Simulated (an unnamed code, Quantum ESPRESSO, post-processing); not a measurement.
# Tuning the work function of Pt(100), part 2 of 2

Which overlayers raise and which lower the work function of Pt(100), and does electronegativity predict it?

Quantum ESPRESSO 7.5; plane-wave DFT, PBE, GBRV ultrasoft pseudopotentials; geometry by the unnamed code with PAW datasets.

So far. Step 9 (Projections on atomic orbitals, Ag overlayer): The atomic orbitals miss 0.1 % of the occupied states; for empty states the projections can miss much more. Step 10 (Relaxation with the unnamed code, Au overlayer): The relaxation lowers the energy by 41 meV an atom. Held were the atoms numbered 1, 2 and 3; the forces quoted are those on the free ones.

**11. SCF with pw.x, Au overlayer**

Level of this step: plane-wave DFT, PBE, GBRV ultrasoft pseudopotentials (Quantum ESPRESSO 7.5).

Input file Au.esm.in:

```
&control
  prefix = 'Au.esm'
  outdir = './out'
  pseudo_dir = './pseudo'
  calculation = 'scf'
  tprnfor = .true.
/
&system
  ibrav = 0
  nat = 6
  ntyp = 2
  ecutwfc = 40
  ecutrho = 200
  occupations = 'smearing'
  smearing = 'mv'
  degauss = 0.02
  assume_isolated = 'esm'
  esm_bc = 'bc1'
/
&electrons
  conv_thr = 1e-07
  mixing_beta = 0.4
  electron_maxstep = 120
  mixing_mode = 'local-TF'
/
ATOMIC_SPECIES
  Pt  195.0840  pt_pbe_v1.4.uspp.F.UPF
  Au  196.9666  au_pbe_v1.uspp.F.UPF
CELL_PARAMETERS angstrom
  2.77185858230000 0.00000000000000 0.00000000000000
  0.00000000000000 2.77185858230000 0.00000000000000
  0.00000000000000 0.00000000000000 26.84000000000000
ATOMIC_POSITIONS crystal
  Pt  0.000000000000 0.000000000000 -0.188404780231
  Pt  0.500000000000 0.500000000000 -0.115379444931
  Pt  0.000000000000 0.000000000000 -0.042354109631
  Pt  0.500000000000 0.500000000000 0.033047235521
  Pt  0.000000000000 0.000000000000 0.108216710322
  Au  0.500000000000 0.500000000000 0.188404780231
K_POINTS automatic
  10 10 1 0 0 0
```

The run is started by

```
$ OMP_NUM_THREADS=1 mpirun -n 4 pw.x -nk 4 -in Au.esm.in > Au.esm.out
```

The run ended without convergence. The estimated SCF accuracy went from 1.95e+03 Ry in the first cycle kept to 13.5 Ry at best and 3.08e+04 Ry in the last.

More iterations help only where the error still falls; otherwise the mixing, the start or the set-up has to change.

**12. Geometry from the unnamed code, Pd overlayer**

Level of this step: plane-wave DFT, PBE, unnamed-code PAW (unnamed code).

System of this step: Pt(100), 5 layers, one monolayer of Pd on hollow sites. The cell holds 6 atoms: 5 Pt and 1 Pd. Cell: a = 2.772 Å, b = 2.772 Å, c = 26.840 Å, α = 90.0°, β = 90.0°, γ = 90.0°. It derives from Pt. Vacuum lies along c.

Input file input.yaml:

```yaml
crystal:
  lattice:
    - [2.7718585823, 0.0, 0.0]
    - [0.0, 2.7718585823, 0.0]
    - [0.0, 0.0, 26.84]
  atoms:
    - { symbol: Pt, position: [0.0, 0.0, 0.3092399404] }
    - { symbol: Pt, position: [0.5, 0.5, 0.3822652757] }
    - { symbol: Pt, position: [0.0, 0.0, 0.455290611] }
    - { symbol: Pt, position: [0.5, 0.5, 0.5283159463] }
    - { symbol: Pt, position: [0.0, 0.0, 0.6013412817] }
    - { symbol: Pd, position: [0.5, 0.5, 0.6732102628] }
kpoints:
  mp_grid: { grid: [10, 10, 1] }
hamiltonian:
  xc: pbe
scf:
  occupations: { method: fermi_dirac, width: 0.1 }
  convergence: { dr2_threshold: 1.0e-08 }
efield:
  axis: 3
  dipole_correction: true
  ramp_position: 0.97
  ramp_width: 0.04
relax:
  f_tol: 0.01
  constraints: [{ sites: [0, 1, 2] }]
output:
  write_potential: true
  write_density: true
  volumetric_format: npy
```

The run is started by

```
$ dft run input.yaml --threads 4 --pin off --max-ram 8192MiB --backend cpu --events-out ev --progress --plain --runs-dir out
```

Run time: 18 s. Hardware: 4 threads; peak memory 0.66 GiB; 68 s of CPU time.

Relaxation path:

```
step  energy less that of the first step (eV)  largest force component (eV/Å)
   1                                   0.0000                          0.2869
   2                                  -0.0310                          0.0710
   3                                  -0.0323                          0.0014
```

Forces are held to the 8 operations that the run works with; a distortion that breaks them can't arise in this run.

The atoms that moved most (Å):

```
atom     dx     dy     dz  length
 Pd6  0.000  0.000  0.163   0.163
 Pt5  0.000  0.000  0.121   0.121
 Pt4  0.000  0.000  0.064   0.064
```

Final coordinates:

```xyz
6
Lattice="2.7719 0.0000 0.0000 0.0000 2.7719 0.0000 0.0000 0.0000 26.8400" Properties=species:S:1:pos:R:3
Pt    0.0000    0.0000    8.3000
Pt    1.3859    1.3859   10.2600
Pt    0.0000    0.0000   12.2200
Pt    1.3859    1.3859   14.2436
Pt    0.0000    0.0000   16.2606
Pd    1.3859    1.3859   18.2325
```

The relaxation lowers the energy by 5 meV an atom. Held were the atoms numbered 1, 2 and 3; the forces quoted are those on the free ones.

Numbers from this step:

```
free energy                     : -69586.4876 eV
energy at zero smearing         : -69586.3187 eV
smearing term TS                : 0.3377 eV
Fermi energy                    : 6.946 eV
work function of the upper face : 5.030 eV
work function of the lower face : 5.656 eV
dipole along the normal         : 0.02660 e·Å
```

**13. SCF with pw.x, Pd overlayer**

Level of this step: plane-wave DFT, PBE, GBRV ultrasoft pseudopotentials (Quantum ESPRESSO 7.5).

Input file Pd.esm.in:

```
&control
  prefix = 'Pd.esm'
  outdir = './out'
  pseudo_dir = './pseudo'
  calculation = 'scf'
  tprnfor = .true.
/
&system
  ibrav = 0
  nat = 6
  ntyp = 2
  ecutwfc = 40
  ecutrho = 200
  occupations = 'smearing'
  smearing = 'mv'
  degauss = 0.02
  assume_isolated = 'esm'
  esm_bc = 'bc1'
/
&electrons
  conv_thr = 1e-07
  mixing_beta = 0.4
  electron_maxstep = 120
  mixing_mode = 'local-TF'
/
ATOMIC_SPECIES
  Pt  195.0840  pt_pbe_v1.4.uspp.F.UPF
  Pd  106.4200  pd_pbe_v1.4.uspp.F.UPF
CELL_PARAMETERS angstrom
  2.77185858230000 0.00000000000000 0.00000000000000
  0.00000000000000 2.77185858230000 0.00000000000000
  0.00000000000000 0.00000000000000 26.84000000000000
ATOMIC_POSITIONS crystal
  Pt  0.000000000000 0.000000000000 -0.185030945956
  Pt  0.500000000000 0.500000000000 -0.112005610656
  Pt  0.000000000000 0.000000000000 -0.038980275356
  Pt  0.500000000000 0.500000000000 0.036414321445
  Pt  0.000000000000 0.000000000000 0.111563655591
  Pd  0.500000000000 0.500000000000 0.185030945956
K_POINTS automatic
  10 10 1 0 0 0
```

The run is started by

```
$ OMP_NUM_THREADS=1 mpirun -n 4 pw.x -nk 4 -in Pd.esm.in > Pd.esm.out
```

Read from the output:

| Item | Value |
| --- | --- |
| free energy | -17035.1000 eV |
| Fermi energy | -5.37 eV |
| vacuum line at the lower end of the cell, over the Fermi level | 5.679 eV |
| vacuum line at the upper end of the cell, over the Fermi level | 5.061 eV |

Electrostatic potential energy of an electron; zero at the Fermi level. Potential energy, planar mean against z:

```
z (Å)  potential energy, planar mean (eV)
-13.0                                5.68
-12.5                                5.68
-12.0                                5.68
-11.5                                5.68
-11.0                                5.68
-10.5                                5.68
-10.0                                5.68
 -9.5                                5.68
 -9.0                                5.68
 -8.5                                5.68
 -8.0                                5.67
 -7.5                                5.63
 -7.0                                5.46
 -6.5                                4.78
 -6.0                                1.97
 -5.5                               -10.1
 -5.0                               -20.8
 -4.5                               -13.1
 -4.0                               -2.43
 -3.5                               -12.7
 -3.0                               -21.3
 -2.5                               -12.3
 -2.0                               -2.70
 -1.5                               -13.9
 -1.0                               -21.2
 -0.5                               -10.7
  0.0                               -1.93
  0.5                               -12.9
  1.0                               -21.2
  1.5                               -11.5
  2.0                               -1.93
  2.5                               -12.4
  3.0                               -21.1
  3.5                               -12.0
  4.0                               -1.62
  4.5                               -6.17
  5.0                               -9.44
  5.5                               -4.96
  6.0                                2.01
  6.5                                4.31
  7.0                                4.86
  7.5                                5.01
  8.0                                5.05
  8.5                                5.06
  9.0                                5.06
  9.5                                5.06
 10.0                                5.06
 10.5                                5.06
 11.0                                5.06
 11.5                                5.06
 12.0                                5.06
 12.5                                5.06
 13.0                                5.06
```

The covered face stands at 5.06 eV against 5.71 eV when clean.

Inside the slab this potential holds the local part of the pseudopotentials, which can be repulsive at the nuclei; only its value in the vacuum has a meaning of its own.

**14. Projected density of states, Pd overlayer**

Input file Pd.pdos.in:

```
&projwfc
  prefix = 'Pd.esm'
  outdir = './out'
  filpdos = 'Pd.pdos'
  Emin = -13.37
  Emax = -1.37
  DeltaE = 0.1
  ngauss = 0
  degauss = 0.01
/
```

The run is started by

```
$ OMP_NUM_THREADS=1 mpirun -n 4 projwfc.x -in Pd.pdos.in > Pd.pdos.out
```

Read from the output:

```
spilling of the projection : 6.00e-4
```

Projected DOS an atom over height of the atomic layer and energy from the Fermi level. Columns are the atomic layers from the bottom up.

Values in states/eV, 22 rows by 6 columns, each cell a mean:
```
0.22 0.14 0.15 0.16 0.16 0.22
0.38 0.23 0.23 0.24 0.28 0.31
0.90 0.74 0.71 0.71 0.69 0.63
1.67 1.78 1.76 1.73 1.85 1.68
1.85 1.47 1.40 1.41 1.71 2.23
2.39 1.39 0.99 1.07 1.49 3.06
2.17 1.13 1.31 1.41 1.18 2.82
2.02 1.11 1.33 1.42 1.16 2.58
2.01 1.05 1.45 1.25 1.17 2.48
1.99 1.13 1.10 1.41 1.46 1.98
1.53 1.48 1.36 1.94 1.92 1.94
1.67 2.05 2.32 1.90 1.53 1.17
1.15 1.40 1.81 1.58 1.90 1.21
1.25 1.51 1.58 1.38 1.88 0.93
0.90 1.25 1.10 1.08 1.95 0.69
0.83 1.59 1.00 1.29 1.42 0.26
0.83 1.77 1.13 1.45 1.12 0.18
0.61 1.61 1.65 1.45 0.90 0.15
0.30 0.92 1.05 0.86 0.52 0.11
0.21 0.62 0.72 0.55 0.30 0.07
0.09 0.19 0.21 0.19 0.13 0.04
0.07 0.15 0.18 0.15 0.09 0.03
```
Columns: height of the atomic layer (Å) from -4.97 to 4.97; rows upwards: energy from the Fermi level (eV) from -8 to 1.5.

The atomic orbitals miss 0.1 % of the occupied states; for empty states the projections can miss much more.

**15. The series side by side**

Against the clean face, with Pauling's electronegativity for orientation:

```
overlayer  electronegativity  height over the top plane (Å)  change of work function (eV)  step from the unnamed code's dipole (eV)
       Ag               1.93                           2.11                         -1.26                           -1.20
       Pd                2.2                           1.97                         -0.65                           -0.64
```

All levels:

```
level  covered face (eV)  bare face (eV)  unnamed, covered face (eV)  dipole by the unnamed code (e Å)
clean              5.711             5.7                      5.691                -7.45e-4
   Cu                  -               -                       4.38                 0.05315
   Ag              4.454           5.655                      4.449                 0.05042
   Au                  -               -                      5.264                 0.01587
   Pd              5.061           5.679                       5.03                  0.0266
```

**16. By hand**

Under Ag the faces differ by -1.20 eV. By the Helmholtz relation p = −Δφ A/180.95 = +0.0510 e Å a cell, or +0.25 D; the unnamed code's dipole is +0.0504 e Å.

**17. Outcome**

* work function of the clean face: 5.71 eV
* change under Ag: -1.26 eV
* change under Pd: -0.65 eV

What this shows: On a clean face of 5.71 eV the changes run from -1.26 eV (Ag) to -0.65 eV (Pd) (PBE, GBRV ultrasoft). Of 4 overlayers planned, 2 are shown; the others were not run or did not converge. The bare face moves by 0.04 eV over the row; it should not move at all, so the changes above are uncertain by about as much. Full 1×1 monolayers on one site are model structures; at this coverage neighbours depolarise each other, and real layers may take other sites or reconstruct. The upper layers were relaxed under PBE at the tabulated lattice constant. Spin-orbit coupling is left out; depending on the atoms that carry the levels of interest, it can split and shift them by tenths of an eV to an eV or more.

Comparison with the measured values:

```
                                                 quantity  measured  PBE, GBRV ultrasoft, clean
work function (clean (100) face, which reconstructs) (eV)       5.7             5.71 (+0.01 eV)
```

Measured values from arxiv:1902.07811 (2019).

Verdict: The work function is off by +0.01 eV: good agreement. The grades are ours: good and fair within 3 and 7 % for the work function. Other measurements of the same face can differ from the value quoted by 0.1 to 0.2 eV.

[Logs are printed without paths, hosts, clocks, repeated set-up lines and the standing remarks that a program may print on its own settings, such as how far it seeks lower states.]

[Hosts, paths, dates, database ids (printed as entryN), source tags and the programs' standing remarks are cut or masked in the printed files.]

[Maps of the electrostatic potential energy from the unnamed code leave out the sawtooth potential of an applied field or a dipole correction, so their vacuum need not be flat; planar profiles and work functions include it.]
